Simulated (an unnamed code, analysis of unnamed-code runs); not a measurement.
**Sr_i (6-fold void) (+1) in a 56-atom cell of SrAl2S4 (Cccm)**

How does the lattice of SrAl2S4 (Cccm) respond to Sr_i (6-fold void) at charge +1, and which states lie at the filling edge? The model is a cell of 56 host atoms with 1 Sr put in.

Calculated with the unnamed code; plane-wave PAW DFT, PBEsol; relaxation and single points of a defect supercell at fixed charge in a uniform background.

**1. Starting point**

The cell holds 57 atoms: 9 Sr, 16 Al and 32 S. Its edges and angles: a = 14.695 Å, b = 11.978 Å, c = 11.937 Å, α = 75.8°, β = 52.2°, γ = 52.0°. It derives from SrAl2S4 (space group Cccm). Nearest the centre at fractional (0.111, 0.111, 0.889): Sr57 at 0.00 Å, S30 at 2.94 Å, S27 at 2.94 Å, Sr3 at 2.97 Å, Sr2 at 2.97 Å, S46 at 3.04 Å, S45 at 3.04 Å, S44 at 3.21 Å. The cell carries charge +1.

Known beforehand: the electronic dielectric constant, (5.15, 4.65, 4.64), and the static one, (9.32, 8.46, 7.92), from a response run on this crystal (DFPT, PBEsol) at that run's own cell.

The cell's shortest repeat is 11.8 Å.

The total moment is held at 1 μB.

**2. Relaxing the atoms, PBEsol**

Random displacements of about 0.05 Å break the site symmetry at the start, so that the relaxation can reach a distorted minimum if there is one. Forces are taken at the zone centre alone. The cell holds 1 electron fewer than the neutral one, with a uniform background that keeps it neutral on the whole. The electron count is odd, so at least one spin is unpaired; this run locks the moment at 1 μB.

Contents of qp1_M1.relax_smeared/input.yaml:

```yaml
crystal:
  lattice:
    - [0.0, 10.36681709, 10.41477452]
    - [5.91708563, 0.0, 10.41477452]
    - [5.91708563, 10.36681709, 0.0]
  atoms:
    - { symbol: Sr, position: [0.375, 0.875, 0.125] }
    - { symbol: Sr, position: [0.375, 0.875, 0.625] }
    - { symbol: Sr, position: [0.875, 0.375, 0.125] }
    - { symbol: Sr, position: [0.875, 0.375, 0.625] }
    - { symbol: Sr, position: [0.125, 0.625, 0.375] }
    - { symbol: Sr, position: [0.125, 0.625, 0.875] }
    - { symbol: Sr, position: [0.625, 0.125, 0.375] }
    - { symbol: Sr, position: [0.625, 0.125, 0.875] }
    - { symbol: Al, position: [0.11860939, 0.88139061, 0.11981368] }
    - { symbol: Al, position: [0.11860939, 0.88139061, 0.61981368] }
    - { symbol: Al, position: [0.61860939, 0.38139061, 0.11981368] }
    - { symbol: Al, position: [0.61860939, 0.38139061, 0.61981368] }
    - { symbol: Al, position: [0.38139061, 0.61860939, 0.38018632] }
    - { symbol: Al, position: [0.38139061, 0.61860939, 0.88018632] }
    - { symbol: Al, position: [0.88139061, 0.11860939, 0.38018632] }
    - { symbol: Al, position: [0.88139061, 0.11860939, 0.88018632] }
    - { symbol: Al, position: [0.36981368, 0.13018632, 0.36860939] }
    - { symbol: Al, position: [0.36981368, 0.13018632, 0.86860939] }
    - { symbol: Al, position: [0.86981368, 0.63018632, 0.36860939] }
    - { symbol: Al, position: [0.86981368, 0.63018632, 0.86860939] }
    - { symbol: Al, position: [0.13018632, 0.36981368, 0.13139061] }
    - { symbol: Al, position: [0.13018632, 0.36981368, 0.63139061] }
    - { symbol: Al, position: [0.63018632, 0.86981368, 0.13139061] }
    - { symbol: Al, position: [0.63018632, 0.86981368, 0.63139061] }
    - { symbol: S, position: [0.32363615, 0.67636385, 0.09106717] }
    - { symbol: S, position: [0.32363615, 0.67636385, 0.59106717] }
    - { symbol: S, position: [0.82363615, 0.17636385, 0.09106717] }
    - { symbol: S, position: [0.82363615, 0.17636385, 0.59106717] }
    - { symbol: S, position: [0.17636385, 0.82363615, 0.40893283] }
    - { symbol: S, position: [0.17636385, 0.82363615, 0.90893283] }
    - { symbol: S, position: [0.67636385, 0.32363615, 0.40893283] }
    - { symbol: S, position: [0.67636385, 0.32363615, 0.90893283] }
    - { symbol: S, position: [0.34106717, 0.15893283, 0.07363615] }
    - { symbol: S, position: [0.34106717, 0.15893283, 0.57363615] }
    - { symbol: S, position: [0.84106717, 0.65893283, 0.07363615] }
    - { symbol: S, position: [0.84106717, 0.65893283, 0.57363615] }
    - { symbol: S, position: [0.15893283, 0.34106717, 0.42636385] }
    - { symbol: S, position: [0.15893283, 0.34106717, 0.92636385] }
    - { symbol: S, position: [0.65893283, 0.84106717, 0.42636385] }
    - { symbol: S, position: [0.65893283, 0.84106717, 0.92636385] }
    - { symbol: S, position: [0.41743096, 0.91743096, 0.33256904] }
    - { symbol: S, position: [0.41743096, 0.91743096, 0.83256904] }
    - { symbol: S, position: [0.91743096, 0.41743096, 0.33256904] }
    - { symbol: S, position: [0.91743096, 0.41743096, 0.83256904] }
    - { symbol: S, position: [0.08256904, 0.08256904, 0.16743096] }
    - { symbol: S, position: [0.08256904, 0.08256904, 0.66743096] }
    - { symbol: S, position: [0.58256904, 0.58256904, 0.16743096] }
    - { symbol: S, position: [0.58256904, 0.58256904, 0.66743096] }
    - { symbol: S, position: [0.08256904, 0.58256904, 0.16743096] }
    - { symbol: S, position: [0.08256904, 0.58256904, 0.66743096] }
    - { symbol: S, position: [0.58256904, 0.08256904, 0.16743096] }
    - { symbol: S, position: [0.58256904, 0.08256904, 0.66743096] }
    - { symbol: S, position: [0.41743096, 0.41743096, 0.33256904] }
    - { symbol: S, position: [0.41743096, 0.41743096, 0.83256904] }
    - { symbol: S, position: [0.91743096, 0.91743096, 0.33256904] }
    - { symbol: S, position: [0.91743096, 0.91743096, 0.83256904] }
    - { symbol: Sr, position: [0.110877, 0.110877, 0.889123] }
  host:
    repeats: [1, 1, 1]
    atoms:
      - { symbol: Sr, position: [0.375, 0.875, 0.125] }
      - { symbol: Sr, position: [0.375, 0.875, 0.625] }
      # ... 54 more atoms of the perfect host
total_charge: 1
basis:
  ecutwfc: 420
  xc_grid: 2
hamiltonian:
  xc: pbesol
kpoints:
  mp_grid: { grid: [1, 1, 1] }
magnetization:
  spin_polarized: true
  initial_magnetization: 1
  spin_locking: { lock_magnetization: hard }
scf:
  occupations: { method: fermi_dirac, width: 0.01 }
  max_iter: 80
output:
  forces: true
  charged_corrections:
    epsilon: [5.15, 4.65, 4.64]
    static_epsilon: [9.32, 8.46, 7.92]
    defect_position: [0.110877, 0.110877, 0.889123]
relax:
  f_tol: 0.01
  max_steps: 80
  random_displacement: { amplitude: 0.05, seed: 4938 }
checkpoint:
  write: "../qp1_M1.relax_smeared.run"
  compress: false
  write_wavefunctions: true
  write_every: 100000
```

Launch:

```
$ dft run input.yaml --threads 4 --pin off --max-ram 7536MiB --backend cpu --events-out ev --progress --plain --runs-dir out
```

Numbers of over 12 decimals in the logs are rounded to 6 here.

Output:

```text
[... repeated set-up lines and file paths are left out, and long positions are rounded to six places ...]
Engine: dft, aarch64-unknown-linux-gnu
Pseudopotentials: kind: paw
Pseudopotential: Sr, paw, valence charge 10, recommended cutoff 420 eV (normal), Sr.paw
Pseudopotential: Al, paw, valence charge 3, recommended cutoff 420 eV (normal), Al.paw
Pseudopotential: S, paw, valence charge 6, recommended cutoff 420 eV (normal), S.paw
Functional definition: PBEsol
  exchange = pbesol_x
  correlation = pbesol_c
Crystal: 57 atoms, lattice volume = 1277.713 Å³
Basis set: ecut = 420 eV, 24919 PW (Γ), exchange–correlation on 200×162×160 points (8 copies of the dense FFT grid, shifted against one another)
Bands: 222, of which v1, the nominal top of the filled ones, is band 165 counted from 1 (164 counted from 0)
Symmetry: 1 space group operations
k-points: 1
Non-local potential: Sr, projectors of the file, l = 0: 3, l = 1: 2, l = 2: 2
Non-local potential: Al, projectors of the file, l = 0: 2, l = 1: 2, l = 2: 1
Non-local potential: S, projectors of the file, l = 0: 2, l = 1: 2, l = 2: 2
PAW form: soft (Blöchl's): semilocal exchange-correlation on the pseudo side does not see the compensation charge
PAW frozen core: Sr, regenerated for the run's functional, and the local potential with it (the file was generated under x = pbe(κ = 0.804, μ = 0.219515), c = pbe(β = 0.066725))
PAW frozen core: Al, regenerated for the run's functional, and the local potential with it (the file was generated under x = pbe(κ = 0.804, μ = 0.219515), c = pbe(β = 0.066725))
PAW frozen core: S, regenerated for the run's functional, and the local potential with it (the file was generated under x = pbe(κ = 0.804, μ = 0.219515), c = pbe(β = 0.066725))
PAW one-centre angular grid: Sr, 110 points (default); XC on 64 Gauss nodes
PAW one-centre angular grid: Al, 110 points (default); XC on 64 Gauss nodes
PAW one-centre angular grid: S, 110 points (default); XC on 64 Gauss nodes
Initial density: superposition of atomic densities (chi_scale 0.1, normalization cell, long waves kept (reshape's long-wave potential 0.23 eV rms))
Starting moments: Σ|m| = 1 μB on 57 of 57 sites
Initial wavefunctions: pseudopotential atomic-orbital guess
Functional: x = pbesol(κ = 0.804, μ = 0.123457), c = pbesol(β = 0.046)
SCF iter   1: F=—  HF=-68244.736591 eV  |F-HF|=—  |Δ(HF+E_count)|=         —  Δρ=2.11e-2 (↑2.11e-2 ↓1.97e-2)  dr2=5.84e1  dr2_m=9.02e-2  M=1.000 μB ∫|m|=1.015 μB  β_m=0.30  ethr=3.10e-3  ⟨swp⟩=11.0  Hψ=3352  notcnv=0  defer=62
preconditioner: auto → Resta (q_TF=auto, 2.176 Å⁻¹)  ε∞=4.4  [insulator: Δε(μ)=0.194 eV  Ē_g=8.982 eV  σ=0.010 eV  W_gap=1.00  n_scr=192 (ndim 8)  ℏωp=16.7 eV  f_vac=0.000  D(μ)=0.01/eV (n_scr^D=0)  ε∞_Penn≈4.4]
spin=Collinear: Resta preconditioning applied to the charge; magnetization (m = ρ↑ − ρ↓) channel mixes plain (no charge-response kernel on spin).
SCF iter   2: F=—  HF=-68235.181137 eV  |F-HF|=—  |Δ(HF+E_count)|=    9.56e0  Δρ=1.46e-2 (↑1.46e-2 ↓1.37e-2)  dr2=2.36e1  dr2_m=5.41e-2  M=1.000 μB ∫|m|=1.021 μB  β_m=0.57  ethr=3.10e-3  ⟨swp⟩=3.0  Hψ=843  notcnv=0  defer=104
SCF iter   3: F=—  HF=-68227.535142 eV  |F-HF|=—  |Δ(HF+E_count)|=    7.65e0  Δρ=3.70e-3 (↑3.61e-3 ↓3.70e-3)  dr2=1.28e0  dr2_m=1.38e-3  M=1.000 μB ∫|m|=1.079 μB  β_m=0.68  ethr=3.10e-3  ⟨swp⟩=4.5  Hψ=1039  notcnv=0  defer=102
SCF iter   4: F=—  HF=-68227.267332 eV  |F-HF|=—  |Δ(HF+E_count)|=   2.68e-1  Δρ=1.38e-3 (↑1.38e-3 ↓1.23e-3)  dr2=9.13e-2  dr2_m=3.01e-3  M=1.000 μB ∫|m|=1.103 μB  β_m=0.84  ethr=3.90e-4  ⟨swp⟩=7.0  Hψ=755  notcnv=0  defer=102
SCF iter   5: F=—  HF=-68227.300549 eV  |F-HF|=—  |Δ(HF+E_count)|=   3.32e-2  Δρ=2.67e-4 (↑2.39e-4 ↓2.67e-4)  dr2=8.52e-3  dr2_m=4.05e-5  M=1.000 μB ∫|m|=1.109 μB  β_m=0.92  ethr=2.77e-5  ⟨swp⟩=4.0  Hψ=788  notcnv=0  defer=102
SCF iter   6: F=—  HF=-68227.309050 eV  |F-HF|=—  |Δ(HF+E_count)|=   8.50e-3  Δρ=1.07e-4 (↑1.07e-4 ↓9.37e-5)  dr2=1.13e-3  dr2_m=2.24e-5  M=1.000 μB ∫|m|=1.114 μB  β_m=0.96  ethr=2.59e-6  ⟨swp⟩=4.0  Hψ=692  notcnv=0  defer=102
SCF iter   7: F=—  HF=-68227.312668 eV  |F-HF|=—  |Δ(HF+E_count)|=   3.62e-3  Δρ=3.97e-5 (↑3.80e-5 ↓3.97e-5)  dr2=2.04e-4  dr2_m=4.55e-7  M=1.000 μB ∫|m|=1.114 μB  β_m=0.98  ethr=3.42e-7  ⟨swp⟩=3.0  Hψ=777  notcnv=0  defer=102
SCF iter   8: F=—  HF=-68227.312986 eV  |F-HF|=—  |Δ(HF+E_count)|=   3.18e-4  Δρ=1.43e-5 (↑1.24e-5 ↓1.43e-5)  dr2=1.80e-5  dr2_m=4.79e-7  M=1.000 μB ∫|m|=1.113 μB  β_m=0.99  ethr=6.19e-8  ⟨swp⟩=2.5  Hψ=615  notcnv=0  defer=102
SCF iter   9: F=—  HF=-68227.313014 eV  |F-HF|=—  |Δ(HF+E_count)|=   2.76e-5  Δρ=5.36e-6 (↑5.36e-6 ↓4.54e-6)  dr2=2.00e-6  dr2_m=6.09e-8  M=1.000 μB ∫|m|=1.113 μB  β_m=0.96  ethr=7.60e-10  ⟨swp⟩=5.5  Hψ=1484  notcnv=0
SCF iter  10: F=-68227.313015 eV  HF=-68227.313015 eV  |F-HF|=6.88e-8  |Δ(HF+E_count)|=   9.73e-7  Δρ=1.43e-6 (↑1.43e-6 ↓1.11e-6)  dr2=1.12e-7  dr2_m=2.68e-9  M=1.000 μB ∫|m|=1.113 μB  ethr=6.09e-10  ⟨swp⟩=4.0  Hψ=1135  notcnv=0
SCF 1 converged in 10 iterations: F = -68227.313015 eV  dr2 = 1.12e-7
  greatest PAW one-centre occupation: 0.987 electrons in one spin orbital (limit 2), on the Sr atom at site 56 (counted from 0), in its partial waves of l = 0
relax step   1: F+E_penalty+E_count = -68227.31301494 eV  Δ(F+E_penalty+E_count) = +0.000e0 eV  max|allowed force component| = 2.538e0 eV/Å  Δτ_max = 0.0000 Å  (10 SCF iters, dr2 threshold 2.50e-6 eV, accepted)
[... the SCF cycles and remarks between the steps are left out from here to the last step ...]
relax step   2: F+E_penalty+E_count = -68228.58523363 eV  Δ(F+E_penalty+E_count) = -1.272e0 eV  max|allowed force component| = 1.339e0 eV/Å  Δτ_max = 0.1974 Å  (6 SCF iters, dr2 threshold 1.00e-4 eV, accepted)
relax step   3: F+E_penalty+E_count = -68229.23498992 eV  Δ(F+E_penalty+E_count) = -6.498e-1 eV  max|allowed force component| = 6.530e-1 eV/Å  Δτ_max = 0.2000 Å  (6 SCF iters, dr2 threshold 1.00e-4 eV, accepted)
relax step   4: F+E_penalty+E_count = -68229.38878723 eV  Δ(F+E_penalty+E_count) = -1.538e-1 eV  max|allowed force component| = 2.424e-1 eV/Å  Δτ_max = 0.1490 Å  (6 SCF iters, dr2 threshold 1.00e-4 eV, accepted)
relax step   5: F+E_penalty+E_count = -68229.41062976 eV  Δ(F+E_penalty+E_count) = -2.184e-2 eV  max|allowed force component| = 3.994e-2 eV/Å  Δτ_max = 0.1136 Å  (6 SCF iters, dr2 threshold 8.10e-6 eV, accepted)
SCF iter   1: F=—  HF=-68229.413478 eV  |F-HF|=—  |Δ(HF+E_count)|=         —  Δρ=2.18e-4 (↑2.18e-4 ↓2.15e-4)  dr2=2.84e-3  dr2_m=7.06e-6  M=1.000 μB ∫|m|=1.109 μB  β_m=0.30  ethr=5.41e-5  ⟨swp⟩=5.5  Hψ=1083  notcnv=0  defer=104
SCF iter   2: F=—  HF=-68229.413525 eV  |F-HF|=—  |Δ(HF+E_count)|=   4.67e-5  Δρ=1.59e-4 (↑1.59e-4 ↓1.58e-4)  dr2=1.41e-3  dr2_m=2.72e-6  M=1.000 μB ∫|m|=1.109 μB  β_m=0.65  ethr=8.64e-7  ⟨swp⟩=2.0  Hψ=624  notcnv=0  defer=104
SCF iter   3: F=—  HF=-68229.413255 eV  |F-HF|=—  |Δ(HF+E_count)|=   2.70e-4  Δρ=2.56e-5 (↑2.56e-5 ↓2.48e-5)  dr2=3.21e-5  dr2_m=1.36e-7  M=1.000 μB ∫|m|=1.109 μB  β_m=0.69  ethr=4.29e-7  ⟨swp⟩=2.5  Hψ=646  notcnv=0  defer=104
SCF iter   4: F=—  HF=-68229.414451 eV  |F-HF|=—  |Δ(HF+E_count)|=   1.20e-3  Δρ=9.23e-6 (↑9.23e-6 ↓9.15e-6)  dr2=4.96e-6  dr2_m=1.89e-8  M=1.000 μB ∫|m|=1.109 μB  β_m=0.84  ethr=9.76e-9  ⟨swp⟩=2.0  Hψ=646  notcnv=0  defer=104
SCF iter   5: F=—  HF=-68229.414451 eV  |F-HF|=—  |Δ(HF+E_count)|=   4.04e-7  Δρ=1.78e-6 (↑1.71e-6 ↓1.78e-6)  dr2=2.72e-7  dr2_m=6.98e-10  M=1.000 μB ∫|m|=1.109 μB  β_m=0.92  ethr=1.51e-9  ⟨swp⟩=2.0  Hψ=556  notcnv=0  defer=104
SCF iter   6: F=-68229.414451 eV  HF=-68229.414451 eV  |F-HF|=1.21e-8  |Δ(HF+E_count)|=   1.15e-7  Δρ=5.25e-7 (↑5.25e-7 ↓5.03e-7)  dr2=2.80e-8  dr2_m=1.35e-10  M=1.000 μB ∫|m|=1.110 μB  ethr=3.04e-11  ⟨swp⟩=4.0  Hψ=1362  notcnv=0
SCF 6 converged in 6 iterations: F = -68229.414451 eV  dr2 = 2.80e-8
relax step   6: F+E_penalty+E_count = -68229.41445145 eV  Δ(F+E_penalty+E_count) = -3.822e-3 eV  max|allowed force component| = 5.140e-3 eV/Å  Δτ_max = 0.0095 Å  (6 SCF iters, accepted)
NSCF: frozen V_eff on 1 k-points
the band table was solved once a step of the walk had ended and its energy, with any forces and stress, was formed, with the checks that follow a solve (2239 applications of the Hamiltonian). They found nothing against the state; [...]
SCF converged after 6 iterations
Stability checked in part: among states of this total moment the steps that led to this state did not find it unstable. No probe was made; neither looks for a lower state of another moment (fixed_total_moment; see scf.lower_state_search)
Magnetization: 1.0000 μB (165.0000 up, 164.0000 down)
Absolute magnetization: 1.1085 μB (∫|ρ↑−ρ↓|, with the PAW one-centre terms)
Spin contamination: 0.0020 ħ² per cell (⟨S²⟩ above its minimum at these occupations)
Per-site moments (μB) at R_I (Å): [(0.00197365, 1.255927), (0.062756, 1.219128), (0.062789, 1.219261), [... 54 left out ...]
Free energy (F): -68229.414451 eV
Harris-Foulkes:  -68229.414451 eV  (|F-HF|=1.21e-8)
Internal energy: -68229.414451 eV  (E = F + TS)
E sigma→0 (E₀):  -68229.414451 eV
Fermi energy:    8.101283 (↑ 8.216654, ↓ 6.528837) eV
--- Per-component energies (eV) ---
  E_band       = -996.817373
  E_kinetic    = 6024.226178
  E_local      = -10723.343498  (includes V_loc(G=0)·N_el)
  E_nonlocal   = 2903.457635
  E_hartree    = 3065.038513
  E_xc         = -5267.833013
  E_vxc        = -4737.964435  (∫ρ·V_xc dr)
  E_paw        = -49771.493606  (= ΣΔE_a)
  E_vpaw       = -593.269660  (= ΣTr[D̂ρ^β])
  E_aug_tail   = -0.000000  (compensation charges beyond the density's cutoff)
  E_ewald      = -14462.964388
  E_core_change = 3.497729  (= ΣΔE_core)
  E_smearing   = -0.000000  (= −TS)
  E_closure    = -0.000000  (closes the sum)
  E_deformation_potential = 12.709573  (in the stress; not in F)
  Σ components = -68229.414451   (vs F -68229.414451, Δ=0.00e0)
--- Forces (eV/Å), atoms counted from 1 ---
  atom   1  Sr     0.00035518    -0.00165447    -0.00077928
  atom   2  Sr     0.00513999     0.00080065     0.00057623
  atom   3  Sr    -0.00270804    -0.00100766     0.00031451
  [... 12 atoms left out ...]
  atom  16  Al     0.00085811     0.00140914     0.00107264
  [... 10 atoms left out ...]
  atom  27  S     -0.00044242    -0.00084890    -0.00061137
  [... 2 atoms left out ...]
  atom  30  S     -0.00013122     0.00074239    -0.00072406
  [... 11 atoms left out ...]
  atom  42  S      0.00204430     0.00041390    -0.00066445
  [... 1 atom left out ...]
  atom  44  S     -0.00116628     0.00012322    -0.00061201
  atom  45  S     -0.00179598     0.00001564     0.00009174
  atom  46  S      0.00155299    -0.00024357     0.00020567
  [... 10 atoms left out ...]
  atom  57  Sr    -0.00069086     0.00000399    -0.00023370
  max |Σ_I F_I| component: 7.26e-6 eV/Å
--- Charged-cell corrections in eV (Makov–Payne, q = +1.000 e, ε = [9.320, 8.460, 7.920]) ---
  F (periodic)     = -68229.414451  (uncorrected; the corrections below are reported, never added to it)
  E_corr1          = +0.223219  (monopole, q²α_M/2ε̄L, of the cell on which ε is isotropic)
  F Makov-Payne    = -68229.191232  (F + E_corr1; no measured alignment; for a localised charge, not one spread in a band: unchecked)
  no potential alignment in this run, which stands beside a crystal: run the host's input off dft write-host-input, and read the two finished runs by dft place-levels (neither reads a slab, a wire or a sheet, whose cell leaves a vacuum)
--- Band table (eV) ---
  k-point 0 ↑: bands = ["-28.7401", "-28.7398", "-28.6664", "-28.6662", [... 214 left out ...] "10.9269", "10.9519", "10.9613", "10.9867"]
  k-point 0 ↓: bands = ["-28.7392", "-28.7390", "-28.6652", "-28.6650", [... 214 left out ...] "10.9447", "10.9712", "10.9986", "11.0217"]
--- Relaxed structure (6 steps of the walk, 6 accepted, 0 SCFs on fresh bases) ---
  F+E_penalty+E_count = -68229.41445145 eV   max|allowed force component| = 5.140e-3 eV/Å
  atoms:
    - { symbol: Sr, position: [0.372577, 0.877071, 0.122581] }
    - { symbol: Sr, position: [0.426077, 0.823566, 0.573709] }
    - { symbol: Sr, position: [0.823844, 0.425780, 0.176034] }
    [... 12 atoms left out ...]
    - { symbol: Al, position: [0.876387, 0.118252, 0.881807] }
    [... 10 atoms left out ...]
    - { symbol: S, position: [0.825598, 0.182962, 0.086984] }
    [... 2 atoms left out ...]
    - { symbol: S, position: [0.183086, 0.825479, 0.903987] }
    [... 11 atoms left out ...]
    - { symbol: S, position: [0.415536, 0.921948, 0.827206] }
    [... 1 atom left out ...]
    - { symbol: S, position: [0.922089, 0.415380, 0.834802] }
    - { symbol: S, position: [0.077134, 0.084664, 0.165595] }
    - { symbol: S, position: [0.084758, 0.077020, 0.672151] }
    [... 10 atoms left out ...]
    - { symbol: Sr, position: [0.124925, 0.124731, 0.874894] }
```

It took 79 s on 4 threads of Arm Neoverse V2, shared host; peak memory 2.1 GiB.

Relaxation path:

| step | energy less that of the first step (eV) | largest force component (eV/Å) |
| --- | --- | --- |
| 1 | 0.0000 | 2.5375 |
| 2 | -1.2722 | 1.3392 |
| 3 | -1.9220 | 0.6530 |
| 4 | -2.0758 | 0.2424 |
| 5 | -2.0976 | 0.0399 |
| 6 | -2.1014 | 0.0051 |

The atoms that moved most (Å, from the sites as typed, ahead of the random displacement, the mean shift of all atoms taken out):

| atom | dx | dy | dz | length |
| --- | --- | --- | --- | --- |
| Sr2 | -0.606 | 0.000 | -0.005 | 0.606 |
| Sr3 | 0.604 | 0.001 | -0.005 | 0.604 |
| Sr57 | 0.000 | 0.000 | 0.289 | 0.289 |
| S31 | 0.058 | 0.012 | -0.093 | 0.111 |
| S26 | -0.058 | -0.012 | -0.094 | 0.111 |
| S34 | -0.017 | -0.021 | -0.098 | 0.102 |
| S39 | -0.058 | 0.012 | 0.083 | 0.102 |
| S38 | 0.017 | 0.021 | -0.098 | 0.102 |

The largest force component ends at 0.0051 eV/Å, within the tolerance of 0.01 eV/Å. The energy fell by 2.10 eV, counted from the randomly displaced start.

Neighbours of Sr57 at the end:

| atom | distance (Å) |
| --- | --- |
| S46 | 3.062 |
| S42 | 3.062 |
| S44 | 3.062 |
| S45 | 3.062 |
| S34 | 3.111 |
| S30 | 3.111 |
| S38 | 3.111 |
| S27 | 3.111 |

(Continued in part 2 of 2.)

[Logs are printed without paths, hosts, clocks, repeated set-up lines and the standing remarks that a program may print on its own settings, such as how far it seeks lower states.]

[Hosts, paths, dates, database ids (printed as entryN), source tags and the programs' standing remarks are cut or masked in the printed files.]

[A defect's name tells the site on which it was built; relaxed atoms can leave that site.]

[For some hosts the program warned that the k-mesh of the response run may be too coarse for force constants and the static dielectric constant; such warnings are not shown here.]
